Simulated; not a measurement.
## Compressing and expanding Pnnm (COD entry) AlH3, size series (432 atoms)

How stiff is Pnnm (COD entry) AlH3, size series (432 atoms), and how do its levels respond to strain?

Calculated with an electronic-structure code; Kohn-Sham DFT, PBE, PAW (set soft_2), plane waves.

### Step 1. The structure

The cell holds 432 atoms: 108 Al and 324 H. Its edges and angles: a = 16.142 Å, b = 14.711 Å, c = 17.325 Å, α = 90.0°, β = 90.0°, γ = 90.0°. It derives from AlH3 (Pnnm, COD entry), repeated 3×2×3. Pnnm (COD entry) AlH3 (cell 5.381, 7.356, 5.775, 90, 90, 90), 3 x 2 x 3 conventional cells; ideal positions.

Limits known from the start: The Brillouin zone is sampled at Γ only.

### Step 2. Single point at the start

The forces at the start show how far the geometry lies from a minimum of this functional.

File input.yaml:

```yaml
crystal:
  lattice:
    - [16.1418, 0.0, 0.0]
    - [0.0, 14.711, 0.0]
    - [0.0, 0.0, 17.3253]
  atoms:
    - { symbol: Al, position: [0.0, 0.0, 0.16667] }
    - { symbol: Al, position: [0.16667, 0.25, 0.0] }
    - { symbol: Al, position: [0.26247, 0.04243, 0.0] }
    - { symbol: Al, position: [0.07086, 0.45757, 0.0] }
    - { symbol: Al, position: [0.23753, 0.29243, 0.16667] }
    - { symbol: Al, position: [0.09581, 0.20757, 0.16667] }
    - { symbol: H, position: [0.0, 0.25, 0.16667] }
    - { symbol: H, position: [0.16667, 0.0, 0.0] }
    - { symbol: H, position: [0.25407, 0.03885, 0.10293] }
    - { symbol: H, position: [0.07927, 0.46115, 0.10293] }
    - { symbol: H, position: [0.24593, 0.28885, 0.06373] }
    - { symbol: H, position: [0.0874, 0.21115, 0.06373] }
    - { symbol: H, position: [0.07927, 0.46115, 0.2304] }
    - { symbol: H, position: [0.25407, 0.03885, 0.2304] }
    - { symbol: H, position: [0.0874, 0.21115, 0.2696] }
    - { symbol: H, position: [0.24593, 0.28885, 0.2696] }
    - { symbol: H, position: [0.0312, 0.0651, 0.0] }
    - { symbol: H, position: [0.30213, 0.4349, 0.0] }
    - { symbol: H, position: [0.13547, 0.3151, 0.16667] }
    - { symbol: H, position: [0.19787, 0.1849, 0.16667] }
    - { symbol: H, position: [0.20833, 0.13875, 0.0] }
    - { symbol: H, position: [0.125, 0.36125, 0.0] }
    - { symbol: H, position: [0.29167, 0.38875, 0.16667] }
    - { symbol: H, position: [0.04167, 0.11125, 0.16667] }
    - { symbol: Al, position: [0.0, 0.0, 0.5] }
    - { symbol: Al, position: [0.16667, 0.25, 0.33333] }
    - { symbol: Al, position: [0.26247, 0.04243, 0.33333] }
    - { symbol: Al, position: [0.07086, 0.45757, 0.33333] }
    - { symbol: Al, position: [0.23753, 0.29243, 0.5] }
    - { symbol: Al, position: [0.09581, 0.20757, 0.5] }
    - { symbol: H, position: [0.0, 0.25, 0.5] }
    - { symbol: H, position: [0.16667, 0.0, 0.33333] }
    [... 394 atom lines left out ...]
    - { symbol: H, position: [0.80213, 0.8151, 0.83333] }
    - { symbol: H, position: [0.86453, 0.6849, 0.83333] }
    - { symbol: H, position: [0.875, 0.63875, 0.66667] }
    - { symbol: H, position: [0.79167, 0.86125, 0.66667] }
    - { symbol: H, position: [0.95833, 0.88875, 0.83333] }
    - { symbol: H, position: [0.70833, 0.61125, 0.83333] }
kpoints:
  mp_grid: { grid: [1, 1, 1] }
hamiltonian:
  xc: pbe
scf:
  occupations: { method: fixed }
output:
  forces: true
```

Run with:

```
dft run input.yaml --threads 4 --pin off --max-ram 8192MiB --backend cpu --events-out ev --progress --plain --runs-dir out
```

Numbers of over 12 decimals in the logs are rounded to 6 here.

The log of the run:

```text
Warning: the atoms were moved onto the symmetric positions of the space group found under crystal.symmetry.tolerance 1.0e-5 (fractional; no operation is sought that the atoms, as they stand in a round, miss by more than twice it, and no atom is moved by as much as it), and the run uses the moved positions. [...]
[...]
Pseudopotentials: kind: paw
Pseudopotential: Al, paw, valence charge 3, recommended cutoff 420 eV (normal), Al.paw
Pseudopotential: H, paw, valence charge 1, recommended cutoff 420 eV (normal), H.paw
[...]
Crystal: 432 atoms, lattice volume = 4114.101 Å³
Basis set: ecut = 420 eV, 80369 PW (Γ), exchange–correlation on 216×200×240 points (8 copies of the dense FFT grid, shifted against one another)
Bands: 756, of which v1, the nominal top of the filled ones, is band 324 counted from 1 (323 counted from 0)
Symmetry: 144 space group operations
Space group: Pnnm (ITA 58), of the structure as read, at distance tolerance 1.6e-4 Å
k-points: 1
[...]
Initial density: superposition of atomic densities (neutral atoms: chi_scale 0, normalization atom), corrected by the library's trained network
Initial wavefunctions: pseudopotential atomic-orbital guess
[...]
SCF iter   1: F=—  HF=-63176.891605 eV  |F-HF|=—  |Δ(HF+E_count)|=         —  Δρ=3.99e-3  dr2=1.11e0  ethr=1.77e-3  ⟨swp⟩=6.0  Hψ=2716  notcnv=0  defer=425
preconditioner: auto → Resta (q_TF=auto, 2.005 Å⁻¹)  ε∞=2.7  [insulator: Δε(μ)=3.386 eV  Ē_g=11.255 eV  n_scr=548 (ndim 8)  ℏωp=14.7 eV  f_vac=0.000  ε∞_Penn≈2.7]
SCF iter   2: F=—  HF=-63176.572345 eV  |F-HF|=—  |Δ(HF+E_count)|=   3.19e-1  Δρ=1.58e-3  dr2=1.76e-1  ethr=1.72e-4  ⟨swp⟩=2.0  Hψ=766  notcnv=0  defer=430
SCF iter   3: F=—  HF=-63176.535107 eV  |F-HF|=—  |Δ(HF+E_count)|=   3.72e-2  Δρ=4.16e-4  dr2=7.26e-3  ethr=2.71e-5  ⟨swp⟩=2.0  Hψ=578  notcnv=0  defer=98
automatic band count: iteration 3 solves 424 bands in place of 756: the levels show a gap, and the empty bands left out lie too high to hold charge; the band table lists the bands solved (type scf.n_extra_bands for more)
SCF iter   4: F=—  HF=-63176.538561 eV  |F-HF|=—  |Δ(HF+E_count)|=   3.45e-3  Δρ=7.87e-5  dr2=2.70e-4  ethr=1.12e-6  ⟨swp⟩=2.0  Hψ=656  notcnv=0  defer=98
SCF iter   5: F=—  HF=-63176.540669 eV  |F-HF|=—  |Δ(HF+E_count)|=   2.11e-3  Δρ=1.41e-5  dr2=8.73e-6  ethr=4.16e-8  ⟨swp⟩=2.0  Hψ=656  notcnv=0  defer=92
SCF iter   6: F=-63176.540681 eV  HF=-63176.540680 eV  |F-HF|=6.35e-7  |Δ(HF+E_count)|=   1.09e-5  Δρ=3.26e-6  dr2=6.40e-7  ethr=1.54e-10  ⟨swp⟩=4.0  Hψ=1397  notcnv=0
SCF 1 converged in 6 iterations: F = -63176.540681 eV  dr2 = 6.40e-7
[...]
SCF converged after 6 iterations
Free energy (F): -63176.540681 eV
Harris-Foulkes:  -63176.540680 eV  (|F-HF|=6.35e-7)
Internal energy: -63176.540681 eV  (E = F + TS)
E sigma→0 (E₀):  -63176.540681 eV
Fermi energy:    0.530313 eV
--- Per-component energies (eV) ---
[...]
Σ components = -63176.540681   (vs F -63176.540681, Δ=0.00e0)
--- Forces (eV/Å), atoms counted from 1 ---
  atom   1  Al     0.00000000     0.00000000    -0.00000000
  atom   2  Al    -0.00000000     0.00000000    -0.00000000
  atom   3  Al    -0.59151619    -0.06220232    -0.00000000
  atom   4  Al     0.59151619     0.06220232     0.00000000
[...]
atom 432  H      0.10144656    -0.74216481    -0.00000000
  max |Σ_I F_I| component: 5.63e-15 eV/Å
```

Elapsed: 19 s, on 4 threads of Intel Xeon 6975P-C (Granite Rapids), shared host; peak memory 5.6 GiB; 71 s of CPU time.

The program notes that it cut back its work space to fit the memory limit and positions were snapped to a detected symmetry.

The r.m.s. force at the start is 0.36 eV/Å.

### Step 3. Cell and atoms relaxed

The cell is relaxed with the atoms, since the starting lattice needn't suit this functional.

File input.yaml:

```yaml
crystal:
  lattice:
    - [16.1418, 0.0, 0.0]
    - [0.0, 14.711, 0.0]
    - [0.0, 0.0, 17.3253]
  atoms:
    [... the 432 atom lines of step 2 ...]
kpoints:
  mp_grid: { grid: [1, 1, 1] }
hamiltonian:
  xc: pbe
scf:
  occupations: { method: fixed }
output:
  forces: true
relax:
  f_tol: 0.05
  max_steps: 150
  cell: {}
```

The log of the run:

```text
[...]
Crystal: 432 atoms, lattice volume = 4114.101 Å³
Basis set: ecut = 420 eV, 80369 PW (Γ), exchange–correlation on 216×200×240 points (8 copies of the dense FFT grid, shifted against one another)
Bands: 756, of which v1, the nominal top of the filled ones, is band 324 counted from 1 (323 counted from 0)
Symmetry: 144 space group operations
[...]
k-points: 1
[...]
SCF iter   1: F=—  HF=-63176.891601 eV  |F-HF|=—  |Δ(HF+E_count)|=         —  Δρ=3.99e-3  dr2=1.11e0  ethr=1.77e-3  ⟨swp⟩=6.0  Hψ=2716  notcnv=0  defer=425
[...]
SCF iter   7: F=-63176.540681 eV  HF=-63176.540681 eV  |F-HF|=4.55e-8  |Δ(HF+E_count)|=   7.86e-7  Δρ=1.10e-6  dr2=6.03e-8  ethr=1.54e-11  ⟨swp⟩=2.0  Hψ=1408  notcnv=0
SCF 1 converged in 7 iterations: F = -63176.540681 eV  dr2 = 6.03e-8
[...]
relax step   1: F+E_penalty+E_count = -63176.54068121 eV  Δ(F+E_penalty+E_count) = +0.000e0 eV  max|allowed force component| = 7.502e-1 eV/Å  Δτ_max = 0.0000 Å  P = +0.187 GPa  Ω = 4114.101 Å³  (7 SCF iters, dr2 threshold 1.00e-7 eV, accepted)
[...]
relax step   2: F+E_penalty+E_count = -63189.71404840 eV  Δ(F+E_penalty+E_count) = -1.317e1 eV  max|allowed force component| = 1.829e-1 eV/Å  Δτ_max = 0.1904 Å  P = -0.357 GPa  Ω = 4306.719 Å³  energy of the carried Pulay correction = -2.235e-1 eV  (7 SCF iters, dr2 threshold 4.32e-5 eV, accepted)
[...]
relax step   3: F+E_penalty+E_count = -63191.16425262 eV  Δ(F+E_penalty+E_count) = -1.450e0 eV  max|allowed force component| = 4.688e-1 eV/Å  Δτ_max = 0.2000 Å  P = -0.348 GPa  Ω = 4243.550 Å³  energy of the carried Pulay correction = -1.514e-1 eV  (6 SCF iters, dr2 threshold 1.68e-5 eV, accepted)
[...]
relax step   4: F+E_penalty+E_count = -63192.27566641 eV  Δ(F+E_penalty+E_count) = -1.111e0 eV  max|allowed force component| = 4.698e-2 eV/Å  Δτ_max = 0.0431 Å  P = +0.064 GPa  Ω = 4227.455 Å³  energy of the carried Pulay correction = -1.328e-1 eV  (5 SCF iters, dr2 threshold 1.37e-5 eV, accepted)
[...]
relax step   5: F+E_penalty+E_count = -63192.28882370 eV  Δ(F+E_penalty+E_count) = -1.316e-2 eV  max|allowed force component| = 3.827e-3 eV/Å  Δτ_max = 0.0050 Å  P = +0.019 GPa  Ω = 4229.134 Å³  energy of the carried Pulay correction = -1.347e-1 eV  (6 SCF iters, dr2 threshold 5.32e-8 eV, accepted)
relax step   6: F+E_penalty+E_count = -63192.43822482 eV  Δ(F+E_penalty+E_count) = -1.494e-1 eV  max|allowed force component| = 3.685e-3 eV/Å  Δτ_max = 0.0000 Å  P = +0.052 GPa  Ω = 4229.134 Å³  stress off target by 7.65e-2 GPa  SCF on the basis re-selected at this cell (its energy is not comparable with the rows above)  (5 SCF iters)
[...]
relax step   7: F+E_penalty+E_count = -63192.43426761 eV  Δ(F+E_penalty+E_count) = +3.957e-3 eV  max|allowed force component| = 2.740e-3 eV/Å  Δτ_max = 0.0013 Å  P = -0.005 GPa  Ω = 4233.183 Å³  energy of the carried Pulay correction = -4.702e-3 eV  (6 SCF iters, dr2 threshold 1.46e-8 eV, accepted)
[...]
relax step   8: F+E_penalty+E_count = -63192.43776663 eV  Δ(F+E_penalty+E_count) = -3.499e-3 eV  max|allowed force component| = 2.756e-3 eV/Å  Δτ_max = 0.0000 Å  P = -0.005 GPa  Ω = 4233.183 Å³  stress off target by 6.27e-3 GPa  SCF on the basis re-selected at this cell (its energy is not comparable with the rows above)  (5 SCF iters)
[...]
SCF converged after 5 iterations
Free energy (F): -63192.437767 eV
[...]
Internal energy: -63192.437767 eV  (E = F + TS)
E sigma→0 (E₀):  -63192.437767 eV
Fermi energy:    0.324907 eV
[...]
Σ components = -63192.437767   (vs F -63192.437767, Δ=0.00e0)
--- Forces (eV/Å), atoms counted from 1 ---
  atom   1  Al    -0.00000000     0.00000000     0.00000000
  atom   2  Al     0.00000000     0.00000000    -0.00000000
  atom   3  Al    -0.00275580     0.00158140     0.00000000
  atom   4  Al     0.00275580    -0.00158140    -0.00000000
[...]
atom 432  H      0.00018051     0.00106204    -0.00000000
  max |Σ_I F_I| component: 4.90e-17 eV/Å
--- Stress (GPa, compression-positive) ---
       -0.006269      -0.000000       0.000000
       -0.000000      -0.005102      -0.000000
        0.000000      -0.000000      -0.002404
  P = ⅓ Tr σ = -0.0046 GPa (-0.046 kbar)
--- Relaxed structure (6 steps of the walk, 6 accepted, 2 SCFs on fresh bases) ---
  F+E_penalty+E_count = -63192.43776663 eV   max|allowed force component| = 2.756e-3 eV/Å   (the final SCF, on the basis selected at the relaxed cell)
  cell:  # Å, volume = 4233.1830 Å³
    - [16.353866, 0, 0]
    - [0, 14.860344, 0]
    - [0, 0, 17.418781]
  atoms:
    - { symbol: Al, position: [-4.85595172205703e-19, 0, 0.166667] }
    - { symbol: Al, position: [0.166667, 0.25, 0] }
    - { symbol: Al, position: [0.262936, 0.042655, 0] }
    - { symbol: Al, position: [0.070397, 0.457345, 0] }
[...]
- { symbol: H, position: [0.724946, 0.599834, 0.833333] }
```

The job ended after 2.9 min (4 threads; peak memory 5.8 GiB).

The relaxation converged after 6 steps, with a largest force component of 0.0028 eV/Å.

### Step 4. Single point at the relaxed geometry

One more single point at the end of the walk gives the fuller output and checks the residual forces.

File input.yaml:

```yaml
crystal:
  lattice:
    - [16.35387, 0.0, 0.0]
    - [0.0, 14.86034, 0.0]
    - [0.0, 0.0, 17.41878]
  atoms:
    - { symbol: Al, position: [1.0, 0.0, 0.16667] }
    - { symbol: Al, position: [0.16667, 0.25, 1.0] }
    - { symbol: Al, position: [0.26294, 0.04265, 1.0] }
    - { symbol: Al, position: [0.0704, 0.45735, 1.0] }
    - { symbol: Al, position: [0.23706, 0.29265, 0.16667] }
    - { symbol: Al, position: [0.09627, 0.20735, 0.16667] }
    [... 420 atom lines left out ...]
    - { symbol: H, position: [0.80054, 0.81898, 0.83333] }
    - { symbol: H, position: [0.86612, 0.68102, 0.83333] }
    - { symbol: H, position: [0.89161, 0.65017, 0.66667] }
    - { symbol: H, position: [0.77505, 0.84983, 0.66667] }
    - { symbol: H, position: [0.94172, 0.90017, 0.83333] }
    - { symbol: H, position: [0.72495, 0.59983, 0.83333] }
kpoints:
  mp_grid: { grid: [1, 1, 1] }
hamiltonian:
  xc: pbe
scf:
  occupations: { method: fixed }
output:
  forces: true
  stress: true
  populations: true
  dos:
    method: { smearing: { sigma: 0.1 } }
    de: 0.1
    projected: { site_lists: { Al: [Al], H: [H] } }
  eigenvalues: true
  write_density: true
  write_potential: true
  volumetric_format: npy
  elf: true
```

The log of the run:

```text
[...]
Crystal: 432 atoms, lattice volume = 4233.183 Å³
Basis set: ecut = 420 eV, 82701 PW (Γ), exchange–correlation on 240×200×240 points (8 copies of the dense FFT grid, shifted against one another)
Bands: 756, of which v1, the nominal top of the filled ones, is band 324 counted from 1 (323 counted from 0)
Symmetry: 144 space group operations
[...]
k-points: 1
[...]
SCF iter   1: F=—  HF=-63192.575486 eV  |F-HF|=—  |Δ(HF+E_count)|=         —  Δρ=3.03e-3  dr2=5.47e-1  ethr=1.77e-3  ⟨swp⟩=5.0  Hψ=2689  notcnv=0  defer=427
[...]
SCF iter   7: F=-63192.437745 eV  HF=-63192.437745 eV  |F-HF|=8.06e-8  |Δ(HF+E_count)|=   3.06e-7  Δρ=1.67e-6  dr2=8.38e-8  ethr=1.54e-11  ⟨swp⟩=25.0  Hψ=9951  notcnv=0
SCF 1 converged in 7 iterations: F = -63192.437745 eV  dr2 = 8.38e-8
[...]
SCF converged after 7 iterations
Free energy (F): -63192.437745 eV
[...]
Internal energy: -63192.437745 eV  (E = F + TS)
E sigma→0 (E₀):  -63192.437745 eV
Fermi energy:    0.324915 eV
[...]
--- Forces (eV/Å), atoms counted from 1 ---
  atom   1  Al     0.00000000    -0.00000000    -0.00000000
  atom   2  Al     0.00000000    -0.00000000    -0.00000000
  atom   3  Al    -0.00321349     0.00257997    -0.00000000
  atom   4  Al     0.00321349    -0.00257997    -0.00000000
  atom   5  Al     0.00321349     0.00257997     0.00000000
  atom   6  Al    -0.00321349    -0.00257997    -0.00000000
  atom   7  H      0.00000000    -0.00000000    -0.00000000
  atom   8  H      0.00000000    -0.00000000    -0.00000000
  atom   9  H      0.00017291     0.00009480    -0.00010030
  atom  10  H     -0.00017291    -0.00009480    -0.00010030
  atom  11  H     -0.00017291     0.00009480     0.00010030
  atom  12  H      0.00017291    -0.00009480     0.00010030
  atom  13  H     -0.00017291    -0.00009480     0.00010030
  atom  14  H      0.00017291     0.00009480     0.00010030
[...]
atom 431  H     -0.00042333    -0.00197159     0.00000000
  atom 432  H      0.00042333     0.00197159    -0.00000000
  max |Σ_I F_I| component: 4.50e-17 eV/Å
--- Stress (GPa, compression-positive) ---
       -0.005328       0.000000      -0.000000
       -0.000000      -0.006974      -0.000000
       -0.000000      -0.000000      -0.002129
  P = ⅓ Tr σ = -0.0048 GPa (-0.048 kbar)
--- Band table (eV) ---
[...]
--- Löwdin populations: 432 sites ---
  site symbol       q [e]
     0     Al      2.2374
     1     Al      2.2374
     2     Al      2.2825
[...]
431      H      1.2495
  spilling = 0.011868 (of n_electrons = 648.000000)
```

It took 63 s on 4 threads; peak memory 6.3 GiB; 4.1 min of CPU time.

The run gave:

```yaml
free_energy: -63192.4377 eV
free_energy_per_atom: -146.2788 eV/atom
scf_cycles: 7
pressure: -0.00481 GPa
r_m_s_force_component: 0.00112 eV/Å
longest_force: 0.00412 eV/Å
fermi_energy: 0.3249 eV
spacing_of_highest_filled_and_lowest_empty_level: 3.325 eV
spilling_of_the_projection: 0.01187
```

Löwdin charges by element (they lack the spilled electrons, 0.018 e an atom on average):

```csv
element,coordination,atoms,mean charge (e),spread,least,most
Al,all,108,0.733,0.0213,0.718,0.763
H,all,324,-0.220,0.0276,-0.264,-0.181
```

Density of states as counts of states in windows of 1 eV (from the Fermi level), total and the larger projections:

```csv
from (eV),to (eV),total,H s,Al p,Al s
-10,-9,0.0,0.0,0.0,0.0
-9,-8,13.6,7.2,1.3,4.8
-8,-7,57.3,27.7,10.0,18.8
-7,-6,31.1,15.1,7.3,8.3
-6,-5,61.2,30.4,15.7,14.5
-5,-4,39.7,21.0,9.1,9.3
-4,-3,120.0,62.9,50.3,5.3
-3,-2,105.4,63.7,38.0,2.8
-2,-1,122.7,85.6,31.0,4.8
-1,0,95.3,80.2,11.9,1.7
0,1,1.7,1.6,0.1,0.0
1,3,0.0,0.0,0.0,0.0
3,4,34.4,3.5,10.7,19.1
4,5,77.6,7.2,31.2,32.7
```

With fixed occupations the program's Fermi level is the highest filled level; weight inside the gap is the broadening of levels at its edges.

The levels nearest the highest filled one (over half full), pooled over k-points and spins:

```csv
level less the highest filled one (eV),occupation
-0.146,2
-0.146,2
-0.146,2
-0.146,2
0,2
0,2
3.33,0
3.33,0
3.42,0
3.42,0
3.59,0
3.63,0
```

Electrostatic potential energy in the ab plane at fractional z = 0.000, with atoms of Al and H within 0.2 Å of it. With pseudopotentials it is smooth inside the atoms' cores, unlike the true potential.

Ten even steps from '0' (-28 eV) to '9' (7 eV), each cell a mean:
```
74476357588876576357536668877657536744757887656
85444468999996137445447899999216644545899999811
98765579999999888876558999999889876645999999988
99995038899999999999206888999999999800888899999
99998754447999999999875445799999999986444689999
99998635743799999999843663489999999973475368999
99999744535899999999864443689999999985454478999
99999987674489999999987666359999999998767547999
99999999982278999999999997138899999999999415889
84489999987544577459999998644468547999999854456
72278999874476356248899987357537426889988536744
76545583056454467654567107445447754457603744445
74466356588766576356536568876557536644757887656
75444368999995037445447899999206634535899999800
98766479999999899876558999999989886656999999989
99995138898999999999216888999999999811888899999
99998754446899999999865445799999999975444689999
99998635744799999999853663589999999974475369999
99999744534799999999863443689999999985354478999
99999987673489999999987766359999999998767547999
99999999982278999999999997238899999999999425889
84489999986444577459999998544468547999999754456
73278999874466356238899887357537426889988536644
76544582155344467654567117444447754457612734445
```
Columns run along a (16.4 Å; values clipped at the 3rd and 97th percentile), rows up along b (14.9 Å). Atoms in or near the plane, at fractional coordinates: Al at (0.17, 0.25), Al at (0.26, 0.04), Al at (0.07, 0.46), H at (0.17, 0.00), H at (0.03, 0.07), H at (0.30, 0.43), H at (0.22, 0.15), H at (0.11, 0.35), Al at (0.17, 0.75), Al at (0.26, 0.54), Al at (0.07, 0.96), H at (0.17, 0.50), H at (0.03, 0.57), H at (0.30, 0.93) and more.

Valence density in the ab plane at fractional z = 0.000, with atoms of Al and H within 0.2 Å of it. It is the smooth field of the valence electrons, not physical close to the nuclei.

Ten even steps from '0' (0.0 e/Å³) to '9' (1.4 e/Å³), each cell a mean:
```
31000123421113542100012431111453210001343111244
32000111000014962100111100001694210011100000278
10013531000001111012452000000111001254100000011
00014962100000000001694100000000001288210000000
00001221001000000000122101000000000122110100000
00000100001000000000010000100000000001000010000
00000010011100000000010001110000000001001110000
00000000125520000000000013641000000000012463000
00000000127831000000000013862100000000001584100
25510000011211113531000001221012452000000121101
37721001211000124851101121100013684100112110002
22210126942101122221113883200112221112496210112
32000124421113542100012442111353210002353111244
32000111000014962100111000001695210011100001288
10013531000000110012442000000111001244100000011
00014962100000000001694100000000001288210000000
00001221001000000000122101000000000122110100000
00000100001000000000010000100000000011000010000
00000010011100000000010001110000000001000110000
00000000125520000000000013641000000000012463000
00000000127731000000000013862100000000001584100
25510000012211113531000001221012452000000121101
37721001211000124851101121100013684100112110002
22210126952100122221113883200112221112497210012
```
Columns run along a (16.4 Å), rows up along b (14.9 Å). Atoms in or near the plane, at fractional coordinates: Al at (0.17, 0.25), Al at (0.26, 0.04), Al at (0.07, 0.46), H at (0.17, 0.00), H at (0.03, 0.07), H at (0.30, 0.43), H at (0.22, 0.15), H at (0.11, 0.35), Al at (0.17, 0.75), Al at (0.26, 0.54), Al at (0.07, 0.96), H at (0.17, 0.50), H at (0.03, 0.57), H at (0.30, 0.93) and more.

The highest filled and lowest empty levels differ by 3.33 eV at Γ alone; the mesh holds the band edges only if they fold onto it, so the gap at this level can be narrower or closed, while semilocal functionals tend to narrow gaps against experiment. Mean Löwdin charges: Al +0.73, H -0.22 e (they miss 1.2 % of the electrons, so they add up to more than the cell's charge). The largest share in the top eV of filled states is H s (86 % of the projected weight), and in the lowest eV of empty states Al s (55 % of the projected weight).

[end of part 1 of 2]

[Logs are printed without paths, hosts, clocks, repeated set-up lines and the standing remarks that a program may print on its own settings, such as how far it seeks lower states.]

[Hosts, paths, dates, database ids (printed as entryN), source tags and the programs' standing remarks are cut or masked in the printed files.]
